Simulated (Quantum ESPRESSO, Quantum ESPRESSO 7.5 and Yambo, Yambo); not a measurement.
# Quasiparticle gap of GaAs (P6_3mc) in Yambo

Aim: the G0W0 gap of GaAs (P6_3mc) on LDA, step by step.

Main program and level: Quantum ESPRESSO 7.5 and Yambo 5.3.0; LDA and many-body steps on it, plane waves.

## 1. Set-up

The structure is hexagonal, space group P6_3mc (No. 186). The conventional cell has a = 3.994 Å, b = 3.994 Å, c = 6.586 Å, α = 90.00°, β = 90.00°, γ = 120.00°. Ga has 4 As at 2.45 to 2.46 Å nearest. Nearest to As lie 4 Ga at 2.45 to 2.46 Å. Farther neighbours are not listed.

The cell and positions are those that the Materials Project relaxed with its own functionals (PBE, PBE+U or r2SCAN), kept fixed. This is not the form that GaAs usually takes at ambient conditions.

## 2. Ground state

This step: Quantum ESPRESSO 7.5; DFT, LDA, plane waves, norm-conserving pseudopotentials.

The ground-state density comes first.

pw.in

```
&control
  calculation = 'scf'
  prefix = 'x'
  outdir = 'o'
  pseudo_dir = 'pseudo'
/
&system
  ibrav = 0
  nat = 4
  ntyp = 2
  ecutwfc = 104.0
  nbnd = 50
  force_symmorphic = .true.
/
&electrons
  conv_thr = 1e-10
  electron_maxstep = 80
  mixing_beta = 0.5
/
ATOMIC_SPECIES
  Ga 69.723 Ga.upf
  As 74.922 As.upf
CELL_PARAMETERS angstrom
  3.9935904432 0.0000000000 0.0000000000
  -1.9967952216 3.4585507761 0.0000000000
  0.0000000000 0.0000000000 6.5861091900
ATOMIC_POSITIONS crystal
  Ga 0.3333333333 0.6666666667 1.0000000000
  Ga 0.6666666667 0.3333333333 0.5000000000
  As 0.3333333333 0.6666666667 0.3740159000
  As 0.6666666667 0.3333333333 0.8740159000
K_POINTS automatic
  6 6 4 0 0 0
```

The run is started by

```bash
$ OMP_NUM_THREADS=1 mpirun -n 4 pw.x -nk 4 -in pw.in > pw.out
```

Log:

```text
Program PWSCF v.7.5 starts

     This program is part of the open-source Quantum ESPRESSO suite
     for quantum simulation of materials; please cite
         "P. Giannozzi et al., J. Phys.:Condens. Matter 21 395502 (2009);
         "P. Giannozzi et al., J. Phys.:Condens. Matter 29 465901 (2017);
         "P. Giannozzi et al., J. Chem. Phys. 152 154105 (2020);
     in publications or presentations arising from this work. More details at
     Message from routine setup:
     using ibrav=0 with symmetry is DISCOURAGED, use correct ibrav instead

     G-vector sticks info

     bravais-lattice index     =            0
     lattice parameter (alat)  =       7.5468  a.u.
     unit-cell volume          =     613.8796 (a.u.)^3
     number of atoms/cell      =            4
     number of atomic types    =            2
     number of electrons       =        88.00
     number of Kohn-Sham states=           50
     kinetic-energy cutoff     =     104.0000  Ry
     charge density cutoff     =     416.0000  Ry
     scf convergence threshold =      1.0E-10
     mixing beta               =       0.5000
     number of iterations used =            8  plain     mixing
     Exchange-correlation= SLA  PW   NOGX NOGC
                           (   1   4   0   0   0   0   0)

     celldm(1)=   7.546792  celldm(2)=   0.000000  celldm(3)=   0.000000
     celldm(4)=   0.000000  celldm(5)=   0.000000  celldm(6)=   0.000000

     crystal axes: (cart. coord. in units of alat)
               a(1) = (   1.000000   0.000000   0.000000 )
               a(2) = (  -0.500000   0.866025   0.000000 )
               a(3) = (   0.000000   0.000000   1.649170 )

     reciprocal axes: (cart. coord. in units 2 pi/alat)
               b(1) = (  1.000000  0.577350 -0.000000 )
               b(2) = (  0.000000  1.154701  0.000000 )
               b(3) = (  0.000000 -0.000000  0.606366 )
     Pseudo is Norm-conserving + core correction, Zval = 21.0
     Generated using ONCVPSP code by D. R. Hamann
     Using radial grid of 1858 points,  6 beta functions with:
     Pseudo is Norm-conserving + core correction, Zval = 23.0
     Generated using ONCVPSP code by D. R. Hamann
     Using radial grid of 1326 points,  6 beta functions with:
     Ga               21.00    69.72300     Ga( 1.00)
     As               23.00    74.92200     As( 1.00)

      6 Sym. Ops. (no inversion) found

   Cartesian axes

     site n.     atom                  positions (alat units)
         1        Ga     tau(   1) = (  -0.0000000   0.5773503   1.6491699  )
         2        Ga     tau(   2) = (   0.5000000   0.2886751   0.8245850  )
         3        As     tau(   3) = (  -0.0000000   0.5773503   0.6168158  )
         4        As     tau(   4) = (   0.5000000   0.2886751   1.4414007  )

     number of k points=    24
                       cart. coord. in units 2pi/alat
        k(    1) = (   0.0000000   0.0000000   0.0000000), wk =   0.0138889
        k(    2) = (   0.0000000   0.0000000   0.1515914), wk =   0.0277778
        k(    3) = (   0.0000000   0.0000000  -0.3031828), wk =   0.0138889
        k(    4) = (   0.0000000   0.1924501   0.0000000), wk =   0.0833333
        k(    5) = (   0.0000000   0.1924501   0.1515914), wk =   0.0833333
        k(    6) = (   0.0000000   0.1924501  -0.3031828), wk =   0.0833333
        k(    7) = (   0.0000000   0.3849002   0.0000000), wk =   0.0833333
        k(    8) = (   0.0000000   0.3849002   0.1515914), wk =   0.0833333
        k(    9) = (   0.0000000   0.3849002  -0.3031828), wk =   0.0833333
        k(   10) = (   0.0000000  -0.5773503   0.0000000), wk =   0.0416667
     [... 12 further rows ...]
        k(   23) = (   0.0000000  -0.3849002   0.1515914), wk =   0.0833333
        k(   24) = (  -0.1666667  -0.4811252   0.1515914), wk =   0.1666667

     Dense  grid:    88095 G-vectors     FFT dimensions: (  50,  50,  81)

     Initial potential from superposition of free atoms

     starting charge      87.9955, renormalised to      88.0000
     Starting wfcs are   52 randomized atomic wfcs

     per-process dynamical memory:   110.9 Mb

     Self-consistent Calculation

     iteration #  1     ecut=   104.00 Ry     beta= 0.50

     Threshold (ethr) on eigenvalues was too large:
     Diagonalizing with lowered threshold

     total energy              =   -2225.19240383 Ry
     estimated scf accuracy    <       0.09700898 Ry

     iteration #  2     ecut=   104.00 Ry     beta= 0.50

     total energy              =   -2225.20386381 Ry
     estimated scf accuracy    <       0.01188966 Ry

     iteration #  3     ecut=   104.00 Ry     beta= 0.50

     total energy              =   -2225.20420089 Ry
     estimated scf accuracy    <       0.00172127 Ry

     iteration #  4     ecut=   104.00 Ry     beta= 0.50

     total energy              =   -2225.20428317 Ry
     estimated scf accuracy    <       0.00004346 Ry

     iteration #  5     ecut=   104.00 Ry     beta= 0.50

     total energy              =   -2225.20429010 Ry
     estimated scf accuracy    <       0.00000204 Ry

     iteration #  6     ecut=   104.00 Ry     beta= 0.50

     total energy              =   -2225.20429035 Ry
     estimated scf accuracy    <       0.00000013 Ry

     iteration #  7     ecut=   104.00 Ry     beta= 0.50

     total energy              =   -2225.20429038 Ry
     estimated scf accuracy    <       0.00000004 Ry

     iteration #  8     ecut=   104.00 Ry     beta= 0.50

     total energy              =   -2225.20429039 Ry
     estimated scf accuracy    <          5.5E-09 Ry

     iteration #  9     ecut=   104.00 Ry     beta= 0.50

     total energy              =   -2225.20429039 Ry
     estimated scf accuracy    <          3.2E-10 Ry

     iteration # 10     ecut=   104.00 Ry     beta= 0.50

     End of self-consistent calculation

          k = 0.0000 0.0000 0.0000 ( 10997 PWs)   bands (ev):

  -174.3985-174.3985-133.4060-133.4059-118.3261-118.3261-118.3191-118.3191
  -118.3191-118.3191 -84.6207 -84.6207 -84.6182 -84.6182 -84.6180 -84.6180
   -25.8503 -25.8501 -25.8454 -25.8454 -25.8448 -25.8448 -25.8360 -25.8360
   -25.8356 -25.8356  -5.5443  -5.4678  -5.4636  -5.4636  -5.4514  -5.4514
    -5.3976  -5.3976  -5.3856  -5.3856  -3.3279  -1.6075   2.7517   8.2667
     8.2667   9.3242   9.5149   9.5149   9.7499  10.0670  12.9478  12.9478
    13.3079  14.8633

          k = 0.0000 0.0000 0.1516 ( 11014 PWs)   bands (ev):

  -174.3985-174.3985-133.4060-133.4059-118.3261-118.3261-118.3191-118.3191
  -118.3191-118.3191 -84.6207 -84.6206 -84.6182 -84.6182 -84.6181 -84.6181
   -25.8502 -25.8501 -25.8453 -25.8453 -25.8449 -25.8449 -25.8360 -25.8360
   -25.8356 -25.8356  -5.5339  -5.4801  -5.4622  -5.4622  -5.4536  -5.4536
    -5.3955  -5.3955  -5.3872  -5.3872  -3.1500  -1.9852   3.4826   7.3041
     8.4119   8.4119   9.2787   9.2787  10.2625  11.1030  13.1842  13.1842
    13.4093  14.4793

          k = 0.0000 0.0000-0.3032 ( 11044 PWs)   bands (ev):

  -174.3985-174.3985-133.4060-133.4059-118.3261-118.3261-118.3191-118.3191
  -118.3191-118.3191 -84.6208 -84.6208 -84.6182 -84.6182 -84.6182 -84.6182
   -25.8502 -25.8501 -25.8451 -25.8451 -25.8451 -25.8451 -25.8358 -25.8358
   -25.8358 -25.8358  -5.5080  -5.5080  -5.4583  -5.4583  -5.4583  -5.4583
    -5.3911  -5.3911  -5.3911  -5.3911  -2.6519  -2.6519   5.1821   5.1821
     8.8032   8.8032   8.8032   8.8032  10.7960  10.7960  13.7691  13.7691
    13.7691  13.7691

          k = 0.0000 0.1925 0.0000 ( 11003 PWs)   bands (ev):

     [... further k-points ...]

     highest occupied, lowest unoccupied level (ev):     9.5149    9.7499

!    total energy              =   -2225.20429039 Ry
     estimated scf accuracy    <          8.2E-11 Ry

     The total energy is the sum of the following terms:
     one-electron contribution =   -1985.53020633 Ry
     hartree contribution      =     959.27357219 Ry
     xc contribution           =    -224.91167132 Ry
     ewald contribution        =    -974.03598493 Ry

     convergence has been achieved in  10 iterations

     XML data file, charge density, pseudopotentials, collected wavefunctions

=------------------------------------------------------------------------------=
   JOB DONE.
=------------------------------------------------------------------------------=
```

It took 72 s on 4 MPI ranks of Arm Neoverse V1, shared host; peak memory 0.72 GiB.

This step gave:

```
total energy               : -30275.4467 eV
gap                        : 0.2350 eV
k of the valence top       : 0, 0, 0
k of the conduction bottom : 0, 0, 0
least direct gap           : 0.2350 eV
```

The gap is direct, at Γ.

## 3. Bands along the symmetry lines

The cheap functional maps the bands first; the places of the edges decide which points the dearer methods must see.

pw.in

```
&control
  calculation = 'bands'
  prefix = 'x'
  outdir = 'o'
  pseudo_dir = 'pseudo'
/
&system
  ibrav = 0
  nat = 4
  ntyp = 2
  ecutwfc = 104.0
  nbnd = 50
  force_symmorphic = .true.
/
&electrons
  conv_thr = 1e-9
  electron_maxstep = 80
  diago_full_acc = .true.
  diago_thr_init = 5e-6
/
ATOMIC_SPECIES
  Ga 69.723 Ga.upf
  As 74.922 As.upf
CELL_PARAMETERS angstrom
  3.9935904432 0.0000000000 0.0000000000
  -1.9967952216 3.4585507761 0.0000000000
  0.0000000000 0.0000000000 6.5861091900
ATOMIC_POSITIONS crystal
  Ga 0.3333333333 0.6666666667 1.0000000000
  Ga 0.6666666667 0.3333333333 0.5000000000
  As 0.3333333333 0.6666666667 0.3740159000
  As 0.6666666667 0.3333333333 0.8740159000
K_POINTS crystal
  75
  0.00000000 0.00000000 0.00000000 1
  0.06250000 0.00000000 0.00000000 1
  0.12500000 0.00000000 0.00000000 1
  0.18750000 0.00000000 0.00000000 1
  0.25000000 0.00000000 0.00000000 1
  0.31250000 0.00000000 0.00000000 1
  0.37500000 0.00000000 0.00000000 1
  0.43750000 0.00000000 0.00000000 1
  0.50000000 0.00000000 0.00000000 1
  0.47916667 0.04166667 0.00000000 1
  0.45833333 0.08333333 0.00000000 1
  0.43750000 0.12500000 0.00000000 1
  0.41666666 0.16666666 0.00000000 1
  0.39583333 0.20833333 0.00000000 1
  0.37500000 0.25000000 0.00000000 1
  0.35416666 0.29166666 0.00000000 1
  0.33333333 0.33333333 0.00000000 1
  0.29166666 0.29166666 0.00000000 1
  0.25000000 0.25000000 0.00000000 1
  0.20833333 0.20833333 0.00000000 1
  0.16666666 0.16666666 0.00000000 1
  0.12500000 0.12500000 0.00000000 1
  0.08333333 0.08333333 0.00000000 1
  0.04166667 0.04166667 0.00000000 1
  0.00000000 0.00000000 0.00000000 1
  0.00000000 0.00000000 0.06250000 1
  0.00000000 0.00000000 0.12500000 1
  0.00000000 0.00000000 0.18750000 1
  0.00000000 0.00000000 0.25000000 1
  0.00000000 0.00000000 0.31250000 1
  0.00000000 0.00000000 0.37500000 1
  0.00000000 0.00000000 0.43750000 1
  0.00000000 0.00000000 0.50000000 1
  0.06250000 0.00000000 0.50000000 1
  0.12500000 0.00000000 0.50000000 1
  0.18750000 0.00000000 0.50000000 1
  0.25000000 0.00000000 0.50000000 1
  0.31250000 0.00000000 0.50000000 1
  0.37500000 0.00000000 0.50000000 1
  0.43750000 0.00000000 0.50000000 1
  0.50000000 0.00000000 0.50000000 1
  0.47916667 0.04166667 0.50000000 1
  0.45833333 0.08333333 0.50000000 1
  0.43750000 0.12500000 0.50000000 1
  0.41666666 0.16666666 0.50000000 1
  0.39583333 0.20833333 0.50000000 1
  0.37500000 0.25000000 0.50000000 1
  0.35416666 0.29166666 0.50000000 1
  0.33333333 0.33333333 0.50000000 1
  0.29166666 0.29166666 0.50000000 1
  0.25000000 0.25000000 0.50000000 1
  0.20833333 0.20833333 0.50000000 1
  0.16666666 0.16666666 0.50000000 1
  0.12500000 0.12500000 0.50000000 1
  0.08333333 0.08333333 0.50000000 1
  0.04166667 0.04166667 0.50000000 1
  0.00000000 0.00000000 0.50000000 1
  0.50000000 0.00000000 0.50000000 1
  0.50000000 0.00000000 0.43750000 1
  0.50000000 0.00000000 0.37500000 1
  0.50000000 0.00000000 0.31250000 1
  0.50000000 0.00000000 0.25000000 1
  0.50000000 0.00000000 0.18750000 1
  0.50000000 0.00000000 0.12500000 1
  0.50000000 0.00000000 0.06250000 1
  0.50000000 -0.00000000 0.00000000 1
  0.33333333 0.33333333 0.50000000 1
  0.33333333 0.33333333 0.43750000 1
  0.33333333 0.33333333 0.37500000 1
  0.33333333 0.33333333 0.31250000 1
  0.33333333 0.33333333 0.25000000 1
  0.33333333 0.33333333 0.18750000 1
  0.33333333 0.33333333 0.12500000 1
  0.33333333 0.33333333 0.06250000 1
  0.33333333 0.33333333 0.00000000 1
```

Log:

```text
[banner, memory and clock lines left out]
Program PWSCF v.7.5 starts

     Atomic positions and unit cell read from directory:
     o/x.save/

     Message from routine setup:
     using ibrav=0 with symmetry is DISCOURAGED, use correct ibrav instead

     G-vector sticks info

     bravais-lattice index     =            0
     lattice parameter (alat)  =       7.5468  a.u.
     unit-cell volume          =     613.8796 (a.u.)^3
     number of atoms/cell      =            4
     number of atomic types    =            2
     number of electrons       =        88.00
     number of Kohn-Sham states=           50
     kinetic-energy cutoff     =     104.0000  Ry
     charge density cutoff     =     416.0000  Ry
     Exchange-correlation= SLA  PW   NOGX NOGC
                           (   1   4   0   0   0   0   0)

     celldm(1)=   7.546792  celldm(2)=   0.000000  celldm(3)=   0.000000
     celldm(4)=   0.000000  celldm(5)=   0.000000  celldm(6)=   0.000000

     crystal axes: (cart. coord. in units of alat)
               a(1) = (   1.000000   0.000000   0.000000 )
               a(2) = (  -0.500000   0.866025   0.000000 )
               a(3) = (   0.000000   0.000000   1.649170 )

     reciprocal axes: (cart. coord. in units 2 pi/alat)
               b(1) = (  1.000000  0.577350 -0.000000 )
               b(2) = (  0.000000  1.154701  0.000000 )
               b(3) = (  0.000000 -0.000000  0.606366 )
     Pseudo is Norm-conserving + core correction, Zval = 21.0
     Generated using ONCVPSP code by D. R. Hamann
     Using radial grid of 1858 points,  6 beta functions with:
     Pseudo is Norm-conserving + core correction, Zval = 23.0
     Generated using ONCVPSP code by D. R. Hamann
     Using radial grid of 1326 points,  6 beta functions with:
     Ga               21.00    69.72300     Ga( 1.00)
     As               23.00    74.92200     As( 1.00)

      6 Sym. Ops. (no inversion) found

   Cartesian axes

     site n.     atom                  positions (alat units)
         1        Ga     tau(   1) = (  -0.0000000   0.5773503   1.6491699  )
         2        Ga     tau(   2) = (   0.5000000   0.2886751   0.8245850  )
         3        As     tau(   3) = (  -0.0000000   0.5773503   0.6168158  )
         4        As     tau(   4) = (   0.5000000   0.2886751   1.4414007  )

     number of k points=    75
                       cart. coord. in units 2pi/alat
        k(    1) = (   0.0000000   0.0000000   0.0000000), wk =   0.0266667
        k(    2) = (   0.0625000   0.0360844   0.0000000), wk =   0.0266667
        k(    3) = (   0.1250000   0.0721688   0.0000000), wk =   0.0266667
[...]
[... 63 further rows ...]
        k(   74) = (   0.3333333   0.5773503   0.0378979), wk =   0.0266667
        k(   75) = (   0.3333333   0.5773503   0.0000000), wk =   0.0266667

     Dense  grid:    88095 G-vectors     FFT dimensions: (  50,  50,  81)

     The potential is recalculated from file :
     o/x.save/charge-density

     Starting wfcs are   52 randomized atomic wfcs

     Band Structure Calculation

     End of band structure calculation

          k = 0.0000 0.0000 0.0000 ( 10997 PWs)   bands (ev):

  -174.3987-174.3987-133.4059-133.4059-118.3262-118.3262-118.3193-118.3193
  -118.3192-118.3192 -84.6206 -84.6206 -84.6182 -84.6181 -84.6180 -84.6180
   -25.8504 -25.8502 -25.8455 -25.8455 -25.8449 -25.8449 -25.8361 -25.8361
   -25.8357 -25.8357  -5.5442  -5.4677  -5.4635  -5.4635  -5.4513  -5.4513
    -5.3976  -5.3976  -5.3856  -5.3856  -3.3279  -1.6075   2.7517   8.2666
[...]
13.3079  14.8633

          k = 0.0625 0.0361 0.0000 ( 11007 PWs)   bands (ev):

  -174.3987-174.3987-133.4059-133.4059-118.3262-118.3262-118.3193-118.3193
  -118.3192-118.3192 -84.6207 -84.6206 -84.6181 -84.6181 -84.6181 -84.6180
[...]
13.4177  14.8136

          k = 0.1250 0.0722 0.0000 ( 11019 PWs)   bands (ev):

  -174.3987-174.3987-133.4059-133.4059-118.3262-118.3262-118.3193-118.3193
  -118.3192-118.3192 -84.6207 -84.6206 -84.6181 -84.6181 -84.6181 -84.6181
[...]
13.6366  14.8435

[...]
k = 0.3333 0.5774 0.0379 ( 11001 PWs)   bands (ev):

  -174.3987-174.3987-133.4059-133.4059-118.3262-118.3262-118.3193-118.3193
  -118.3192-118.3192 -84.6207 -84.6206 -84.6181 -84.6181 -84.6181 -84.6181
[...]
15.6250  16.2369

          k = 0.3333 0.5774 0.0000 ( 10998 PWs)   bands (ev):

  -174.3987-174.3987-133.4059-133.4059-118.3262-118.3262-118.3193-118.3193
  -118.3192-118.3192 -84.6207 -84.6206 -84.6181 -84.6181 -84.6181 -84.6181
[...]
-5.3976  -5.3972  -5.3972  -5.3857  -1.0554  -1.0554   3.1565   3.1565
     4.9522   6.4344   6.4344   6.6768  11.6336  14.1259  14.1259  15.6859
    15.6859  16.4660

     XML data file, pseudopotentials, collected wavefunctions
```

Wall time 48 s (4 MPI ranks); peak memory 0.48 GiB.

Numbers from this step:

```
gap                        : 0.2350 eV
k of the valence top       : 0, 0, 0
k of the conduction bottom : 0, 0, 0
least direct gap           : 0.2350 eV
```

The gap is 0.235 eV, as in the run before at this level.

The electronic bands at the labelled points (eV, zero at the top of the highest filled band):

```tsv
point	band 41	band 42	band 43	band 44	band 45	band 46	band 47	band 48
Γ	-1.25	-0.19	0.00	0.00	0.23	0.55	3.43	3.43
halfway	-3.58	-2.13	-1.06	-0.68	1.62	2.19	4.01	4.35
M	-4.14	-2.72	-2.44	-1.22	1.21	2.16	3.70	4.51
halfway	-4.16	-3.39	-2.57	-2.19	2.70	2.86	3.50	5.25
K	-4.56	-3.08	-3.08	-2.84	2.12	4.61	4.61	6.17
halfway	-3.97	-2.83	-1.30	-1.21	2.69	2.88	3.52	3.96
Γ	-1.25	-0.19	0.00	0.00	0.23	0.55	3.43	3.43
halfway	-1.10	-1.10	-0.24	-0.24	0.75	1.59	3.67	3.67
A	-0.71	-0.71	-0.71	-0.71	1.28	1.28	4.25	4.25
halfway	-2.45	-2.45	-1.52	-1.52	1.97	1.97	4.02	4.02
L	-2.23	-2.23	-2.10	-2.10	1.15	1.15	2.84	2.84
halfway	-3.23	-3.23	-1.88	-1.88	1.78	1.78	3.87	3.87
H	-3.87	-3.87	-1.75	-1.75	1.94	1.94	4.63	4.63
halfway	-2.38	-2.38	-2.18	-2.18	2.73	2.73	3.88	3.88
A	-0.71	-0.71	-0.71	-0.71	1.28	1.28	4.25	4.25
jump to L	-2.23	-2.23	-2.10	-2.10	1.15	1.15	2.84	2.84
halfway	-3.50	-2.56	-1.97	-1.52	1.20	1.35	3.58	4.05
M	-4.14	-2.72	-2.44	-1.22	1.21	2.16	3.70	4.51
jump to H	-3.87	-3.87	-1.75	-1.75	1.94	1.94	4.63	4.63
halfway	-4.38	-3.21	-2.48	-2.48	2.87	3.14	3.14	6.03
K	-4.56	-3.08	-3.08	-2.84	2.12	4.61	4.61	6.17
```

[end of part 1 of 3]

[Paths, hosts, dates, memory and timing lines, banners, echoed tables and standing remarks are left out of the program output.]

[Logs are printed without paths, hosts, clocks, repeated set-up lines and the standing remarks that a program may print on its own settings, such as how far it seeks lower states.]

[Runs of the session that timed out or met a known fault of the program may be left out.]

[Hosts, paths, dates, database ids (printed as entryN), source tags and the programs' standing remarks are cut or masked in the printed files.]
